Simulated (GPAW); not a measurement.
The S K edge of atom 3 in KTiS2 (R-3m), with 3 Ti at 2.52 Å and 3 K at 3.10 Å (distorted octahedral, site symmetry 3m), was computed in 2 ways: excited-electron core hole (neutral cell) and no core hole. Program and functional: GPAW, LDA, Gaussian full width 0.9 eV up to 4 eV, rising linearly to 3.5 eV at 25 eV; cells of 4 and 16 atoms (the run without a hole in the smaller).

Each run is counted from its own lowest empty level or Fermi level and scaled to a mean of 1 over its first 20 eV.

```
E (eV)  run 1  run 2
  -2.0   0.00   0.00
  -1.5   0.00   0.00
  -1.0   0.00   0.00
  -0.5   0.06   0.09
   0.0   0.39   0.46
   0.5   0.74   0.92
   1.0   0.65   0.78
   1.5   1.16   0.75
   2.0   1.53   1.68
   2.5   0.91   1.58
   3.0   0.59   0.75
   3.5   0.49   0.53
   4.0   0.54   0.47
   4.5   0.62   0.47
   5.0   0.92   0.50
   5.5   1.30   0.73
   6.0   1.56   0.95
   6.5   1.64   1.13
   7.0   1.61   1.29
   7.5   1.70   1.40
   8.0   1.81   1.59
   8.5   1.81   1.83
   9.0   1.66   1.97
   9.5   1.35   1.90
  10.0   1.01   1.66
  10.5   0.75   1.35
  11.0   0.62   1.07
  11.5   0.57   0.90
  12.0   0.57   0.81
  12.5   0.60   0.78
  13.0   0.65   0.76
  13.5   0.66   0.72
  14.0   0.65   0.66
  14.5   0.64   0.61
  15.0   0.67   0.60
  15.5   0.73   0.63
  16.0   0.82   0.68
  16.5   0.91   0.76
  17.0   0.99   0.84
  17.5   1.08   0.91
  18.0   1.15   0.98
  18.5   1.19   1.03
  19.0   1.19   1.07
  19.5   1.14   1.10
  20.0   1.06   1.10
  20.5   0.97   1.06
  21.0   0.90   1.01
  21.5   0.87   0.95
  22.0   0.85   0.90
  22.5   0.84   0.86
  23.0   0.83   0.83
  23.5   0.82   0.81
  24.0   0.81   0.80
  24.5   0.80   0.79
  25.0   0.79   0.79
  25.5   0.78   0.78
  26.0   0.78   0.78
  26.5   0.78   0.77
  27.0   0.80   0.76
  27.5   0.83   0.75
  28.0   0.88   0.76
  28.5   0.93   0.77
  29.0   1.00   0.80
  29.5   1.06   0.84
  30.0   1.12   0.89
  30.5   1.16   0.95
  31.0   1.19   1.00
```

Q: Which run is which?

Run 1: excited-electron core hole (neutral cell) (area from −2 to 6 eV 5.3, main maxima 0.6 eV (0.74), 1.9 eV (1.57), 6.5 eV (1.64), 8.3 eV (1.83) and 18.7 eV (1.19)). Run 2: no core hole (area from −2 to 6 eV 5.1, main maxima 0.7 eV (0.95), 2.2 eV (1.86), 9.1 eV (1.97) and 19.7 eV (1.10)). With each curve scaled to its own mean, the area from −2 to 6 eV with the hole is 5.3 against 5.1, and the centre of weight from −1 to 20 eV moves by +0.1 eV (first and strongest maxima below 20 eV: 0.7 eV (0.95), 2.2 eV (1.86), 9.1 eV (1.97) and 19.7 eV (1.10) without the hole, 0.6 eV (0.74), 1.9 eV (1.57), 6.5 eV (1.64) and 8.3 eV (1.83) with it); the shape changes all the same, by 27 % r.m.s.

Measured cost of the runs behind these results (GPAW, LDA, KTiS2, cutoff 430 eV), all on 4 MPI ranks of Arm Neoverse N1, shared host:

| run | atoms | k-mesh | spectrum's k-mesh | empty bands | core hole | wall time |
| --- | --- | --- | --- | --- | --- | --- |
| SCF | 4 | 8×8×8 | – | – | – | 2.9 min |
| core-level spectrum | 4 | 11×11×11 | 7×7×7 | 59 | – | 12 min |
| core-level spectrum | 16 | 3×3×3 | 4×4×4 | 224 | XCH | 19 min |

[Banner, clock and machine lines of the logs are left out without a mark of their own.]

[Logs are printed without paths, hosts, clocks, repeated set-up lines and the standing remarks that a program may print on its own settings, such as how far it seeks lower states.]

[Hosts, paths, dates, database ids (printed as entryN), source tags and the programs' standing remarks are cut or masked in the printed files.]

[Lists of maxima count a maximum above −3 eV only where it reaches 4 % of the highest in the window and stands out from its surroundings by 2 % of it (1.5 % where it reaches 55 %); shoulders and weaker maxima are passed over, and of the rest the first, up to two pre-edge ones and the few strongest are named.]
